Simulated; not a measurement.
# The substitutional impurity Tl_B in BP (F-43m) at charge +1, part 2 of 2

How does the lattice of BP (F-43m) respond to Tl_B at charge +1, and which states lie at the filling edge? The model is a cell of 54 host atoms with 1 B taken out and 1 Tl put in.

Plane-wave PAW DFT, r2SCAN; relaxation and single points of a defect supercell at fixed charge in a uniform background.

So far: Starting point; Relaxing the atoms, r2SCAN.

## (3) Single point

Level of this step: plane-wave PAW DFT, r2SCAN; single point of a charged defect supercell on the structure relaxed with r2SCAN; PAW set soft_1.

This run also reports how far each state near the gap is spread, and the spin density at the nuclei.

qp1_M1.point/input.yaml reads:

```yaml
crystal:
  checkpoint: "../qp1_M1.relax.run"
  host: checkpoint
total_charge: 1
basis:
  ecutwfc: 500
  xc_grid: 2
hamiltonian:
  xc: r2scan
  pseudopotentials: { kind: paw, paw: { folder: soft_1 } }
kpoints:
  mp_grid: { grid: [2, 2, 2], shift: [0.5, 0.5, 0.5] }
magnetization:
  spin_polarized: true
  initial_magnetization: 1
  spin_locking: { lock_magnetization: hard }
scf:
  occupations: { method: fixed }
  max_iter: 100
output:
  forces: true
  eigenvalues: true
  charged_corrections:
    epsilon: 9.31
    static_epsilon: 9.42
    defect_position: [0.666667, 0.333333, 0.666667]
  eigenstates: { localisation: true }
  populations: true
  efg: {}
checkpoint:
  read: "../qp1_M1.relax.run"
  write: "../qp1_M1.point.run"
  compress: false
  write_wavefunctions: false
  write_every: 100000
```

Command:

```bash
> dft run input.yaml --threads 4 --pin off --max-ram 7536MiB --backend cpu --events-out ev --progress --plain --runs-dir out
```

Numbers of over 12 decimals in the logs are rounded to 6 here.

The log of the run:

```text
[...]
crystal.checkpoint: the structure is that of <dir>, a `relax` run, at its step 11: its result, under r2scan at a charge of 1 e; 54 atoms read, 0 with a starting moment; crystal.structure_sha256 for this input is
Tl: output.efg is read without spin–orbit coupling, which moves field gradients at and beside such atoms by some per cent and up to a factor of two; PAW files take it under magnetization.noncollinear and magnetization.spin_orbit
[...]
Crystal: 54 atoms, lattice volume = 630.129 Å³
Basis set: ecut = 500 eV, 16049 PW (Γ), exchange–correlation on 144×144×144 points (8 copies of the dense FFT grid, shifted against one another)
Bands: 167, of which v1, the nominal top of the filled ones, is band 113 counted from 1 (112 counted from 0)
Symmetry: 1 space group operations
[...]
k-points: 4 of 8 (time reversal used)
[...]
Stability of the state it starts from, as read at its close in the collinear treatment: not read, because the mixer in use, unlike msr1, does not test its closes by its own steps (another_mixer); its run was given moments
Starting moments: Σ|m| = 1 μB on 54 of 54 sites; this step starts from the density that it was given
[...]
SCF iter   1: F=—  HF=-36057.667490 eV  |F-HF|=—  |Δ(HF+E_count)|=         —  Δρ=6.25e-7 (↑5.23e-7 ↓6.25e-7)  dr2=5.67e-9  dr2_τ=1.29e-11  dr2_m=4.08e-11  M=1.000 μB ∫|m|=1.080 μB  β_m=1.20  ethr=7.98e-12  ⟨swp⟩=3.2  Hψ=3164  notcnv=0
[...]
SCF iter   2: F=-36057.667490 eV  HF=-36057.667490 eV  |F-HF|=3.64e-10  |Δ(HF+E_count)|=  1.75e-10  Δρ=4.68e-7 (↑4.20e-7 ↓4.68e-7)  dr2=3.51e-9  dr2_τ=7.16e-12  dr2_m=8.48e-12  M=1.000 μB ∫|m|=1.080 μB  ethr=2.52e-12  ⟨swp⟩=2.0  Hψ=2238  notcnv=0
SCF 1 converged in 2 iterations: F = -36057.667490 eV  dr2 = 3.51e-9
[...]
this state was not tested for a lower state beside it, because the mixer in use, unlike msr1, does not test its closes by its own steps (another_mixer; see scf.mixing.algorithm and scf.lower_state_search)
SCF converged after 2 iterations
Magnetization: 1.0000 μB (113.0000 up, 112.0000 down)
Absolute magnetization: 1.0847 μB (∫|ρ↑−ρ↓|, with the PAW one-centre terms)
[...]
Per-site moments (μB) at R_I (Å): [(0.00118533, 0.807671), (0.022046, 0.796377), (0.0015818, 0.808131), [... 51 left out ...]
Free energy (F): -36057.667490 eV
[...]
Internal energy: -36057.667490 eV  (E = F + TS)
E sigma→0 (E₀):  -36057.667490 eV
Fermi energy:    10.043809 (↑ 9.893961, ↓ 10.043809) eV
[...]
--- Forces (eV/Å), atoms counted from 1 ---
  atom   1  B      0.00004313    -0.00000499    -0.00003850
  atom   2  P      0.00009788     0.00063831    -0.00028414
  [... 2 atoms left out ...]
  atom   5  B     -0.00011531    -0.00000627     0.00039136
  [... 3 atoms left out ...]
  atom   9  B     -0.00001948    -0.00043847     0.00017950
  [... 12 atoms left out ...]
  atom  22  P      0.00025083     0.00007511    -0.00054297
  [... 1 atom left out ...]
  atom  24  P      0.00024024     0.00023326    -0.00073265
  atom  25  B     -0.00053579    -0.00047236     0.00070038
  [... 2 atoms left out ...]
  atom  28  P      0.00015143     0.00012736    -0.00070554
  [... 6 atoms left out ...]
  atom  35  B      0.00005468    -0.00018101     0.00034054
  [... 4 atoms left out ...]
  atom  40  P      0.00008020     0.00047952    -0.00035065
  [... 6 atoms left out ...]
  atom  47  Tl    -0.00031501    -0.00054371     0.00055515
  [... 3 atoms left out ...]
  atom  51  B     -0.00003644    -0.00036214     0.00045667
  [... 3 atoms left out ...]
  max |Σ_I F_I| component: 1.46e-3 eV/Å
--- PAW observables at the nuclei: V_zz in 10²¹ V/m², potentials from the cell's mean, atoms counted from 1 ---
  [... 8 lines on atoms farther from the defect left out ...]
  atom   5  B  V_zz =    +0.100127   η = 0.5429   by run symmetry: allowed
            electrostatic potential = -326.473820 V   contact ρ = 485.113919 e/Å³   contact ρ_s (e/Å³): all electrons +0.012469, valence +0.033803
  [... 6 lines on atoms farther from the defect left out ...]
  atom   9  B  V_zz =    +0.097036   η = 0.5015   by run symmetry: allowed
[...]
atom  22  P  V_zz =    -1.400006   η = 0.2784   by run symmetry: allowed
[...]
atom  24  P  V_zz =    +1.042715   η = 0.8598   by run symmetry: allowed
[...]
atom  25  B  V_zz =    +0.172497   η = 0.4099   by run symmetry: allowed
[...]
atom  28  P  V_zz =    +1.195250   η = 0.7155   by run symmetry: allowed
[...]
atom  35  B  V_zz =    +0.168476   η = 0.2735   by run symmetry: allowed
[...]
atom  40  P  V_zz =    +2.313135   η = 0.2932   by run symmetry: allowed
[...]
atom  47  Tl V_zz =   -25.773170   η = 0.7270   by run symmetry: allowed
[...]
atom  51  B  V_zz =    -0.177935   η = 0.7269   by run symmetry: allowed
[...]
--- Charged-cell corrections in eV (Makov–Payne, q = +1.000 e, ε = 9.310 of the electrons, 9.420 with the ions) ---
[...]
E_corr1          = +0.260537  (monopole, q²α_M/2εL)
  F Makov-Payne    = n/a  (the rows are of the electrons' constant alone; dft place-levels tells what screens the charge)
[...]
--- Band table (eV; the first three rows and the last of 8) ---
[...]
[... further k-points left out ...]
--- Löwdin populations: 54 sites ---
  site symbol       q [e]    m [muB]
     0      B      3.6288     0.0014
     1      P      4.2542     0.0338
  [... 2 atoms left out ...]
     4      B      3.6265     0.0311
  [... 3 atoms left out ...]
     8      B      3.6273     0.0296
  [... 12 atoms left out ...]
    21      P      4.4559     0.0000
  [... 1 atom left out ...]
    23      P      4.4265     0.0972
    24      B      3.6251     0.0344
  [... 2 atoms left out ...]
    27      P      4.4242     0.1031
  [... 6 atoms left out ...]
    34      B      3.6245     0.0353
  [... 4 atoms left out ...]
    39      P      4.4049     0.1524
  [... 6 atoms left out ...]
    46     Tl     12.8263     0.1034
  [... 3 atoms left out ...]
    50      B      3.6317     0.0223
  [... 3 atoms left out ...]
  spilling = 0.008154 (of n_electrons = 225.000000)
```

Elapsed: 100 s, on 4 threads of Arm Neoverse N1, shared host; peak memory 3.1 GiB; 6.2 min of CPU time.

States next to the filling edge at the first k-point, on the run's own zero (eigenstates.tsv). The participation number counts the atoms that a state is spread over, of 54; bands count from 0.

```csv
spin,band,energy (eV),occupation,participation,largest share on,share
down,106,8.331,1.00,45.6,P50,0.03
down,107,8.348,1.00,45.2,P30,0.04
down,108,8.956,1.00,39.7,P24,0.05
down,109,8.973,1.00,39.9,P40,0.06
down,110,9.192,1.00,16.7,P22,0.17
down,111,10.044,1.00,18.7,P24,0.12
down,112,10.110,0.00,18.1,P40,0.16
down,113,11.389,0.00,51.6,Tl47,0.03
down,114,11.543,0.00,51.1,P16,0.03
down,115,11.545,0.00,51.3,P32,0.03
down,116,11.826,0.00,48.9,P30,0.03
up,107,8.309,1.00,44.9,P30,0.04
up,108,8.893,1.00,37.8,P40,0.07
up,109,8.899,1.00,38.3,P24,0.05
up,110,9.153,1.00,17.4,P22,0.16
up,111,9.887,1.00,22.4,P40,0.13
up,112,9.894,1.00,21.5,P24,0.11
up,113,11.352,0.00,51.0,Tl47,0.04
up,114,11.517,0.00,50.8,P16,0.03
up,115,11.524,0.00,51.0,P32,0.03
up,116,11.807,0.00,49.3,P30,0.03
up,117,11.814,0.00,49.1,P46,0.03
```

Valence electrons by atom (Löwdin), nearest atoms first, with the excess over far atoms of the same element, which can also hold differences between inequivalent host sites (the log counts sites from 0):

```csv
atom,distance from the centre (Å),electrons,excess
Tl47,0.02,12.826,-
P22,2.32,4.456,0.188
P28,2.33,4.424,0.157
P24,2.33,4.427,0.159
P40,2.33,4.405,0.137
B9,3.25,3.627,0.004
B5,3.25,3.626,0.003
B35,3.25,3.625,0.001
```

The largest moments in the atoms' spheres: P40 0.05, P28 0.04, P24 0.04, Tl47 0.03, B35 0.02, B25 0.02 μB.

Isotropic hyperfine couplings from the contact spin densities (Fermi contact term with core polarisation, no dipolar part), the largest:

```csv
atom,isotope,distance from the centre (Å),contact spin density (e/Å³),A (MHz)
Tl47,205Tl,0.02,-3.47,-1347.3
P40,31P,2.33,0.388,104.2
P28,31P,2.33,0.244,65.4
P24,31P,2.33,0.226,60.7
P16,31P,4.94,0.0980,26.3
P2,31P,4.94,0.0972,26.1
P32,31P,4.94,0.0902,24.2
P4,31P,4.93,0.0750,20.1
P22,31P,2.32,-0.0533,-14.3
P34,31P,4.93,0.0477,12.8
```

From the caveats of place-levels on the r2SCAN run of this state at a 2×2×2 shifted mesh, each cut to its opening words:

- charge +1 (1 μB): it parts from the run at its places by a charge that spreads by about 2 Å along one vector (1.4 Å or more is wide), by its potential at epsilon 9.31, taken for [...]
- charge +1 (1 μB): a band-filling correction moves a carrier to the host's band edge, which changes its energy by -0.020 eV
- charge +1 (1 μB): filled levels lie above empty ones at the fixed electron count
- charge +1 (1 μB): flagged: stability check not made

## (4) Results

```
charge                                                                 : +1
total moment                                                           : 1.00 μB, locked in the input
energy gained in the first finished relaxation of this state as set up : 12.27 eV, from the randomly displaced start
largest displacement from the ideal sites                              : 0.37 Å
neighbours of Tl47                                                     : P 2.30, P 2.33, P 2.33, P 2.35, B 3.24, B 3.24, B 3.24, B 3.25, B 3.25, B 3.26, B 3.26, B 3.26, B 3.26, B 3.27 Å
move of Tl47 off its site                                              : 0.02 Å
states at the filling edge                                             : highest filled above lowest empty
```

What this shows: At charge +1 the cell relaxes by 12.27 eV from its start (a figure that depends in part on that start) in its first finished relaxation; after the last one (r2SCAN) atoms stand up to 0.37 Å from the ideal sites. place-levels (r2SCAN) holds charge +1 at 1 μB (lowest) and 3 μB (1.56 eV over the lowest), and puts (+1/0) at -0.05 eV (with band filling) above the valence top, with a gap of 1.41 eV. The energy fell by 12.265 eV from the randomly displaced start; against the sites as typed, P40 ends farthest off, by 0.37 Å, once the mean shift is taken out. Against a neutral run at the same places, place-levels reads the difference in charge as wide (2.03 Å where it is widest against the cell, wide from 1.36 Å); the carrier so read can be that of either run. Under r2SCAN at a 2×2×2 shifted mesh, the highest filled level lies above the lowest empty one, over k-points or spin channels, which fixed occupations don't describe. Under r2SCAN at a 2×2×2 shifted mesh, the place-levels run that reads this state adds a band-filling term of -0.02 eV, which it does where it finds carriers beyond a band edge of the host. Under r2SCAN the spin or a carrier reads as spread out; as far as it is, those hyperfine couplings shrink as the cell grows and aren't those of a centre alone. Keep in mind: r2SCAN makes the gap too small and tends to spread out bound carriers; spin–orbit coupling, which can matter with heavy atoms, is left out.

[Logs are printed without paths, hosts, clocks, repeated set-up lines and the standing remarks that a program may print on its own settings, such as how far it seeks lower states.]

[Hosts, paths, dates, database ids (printed as entryN), source tags and the programs' standing remarks are cut or masked in the printed files.]

[A defect's name tells the site on which it was built; relaxed atoms can leave that site.]

[For some hosts the program warned that the k-mesh of the response run may be too coarse for force constants and the static dielectric constant; such warnings are not shown here.]
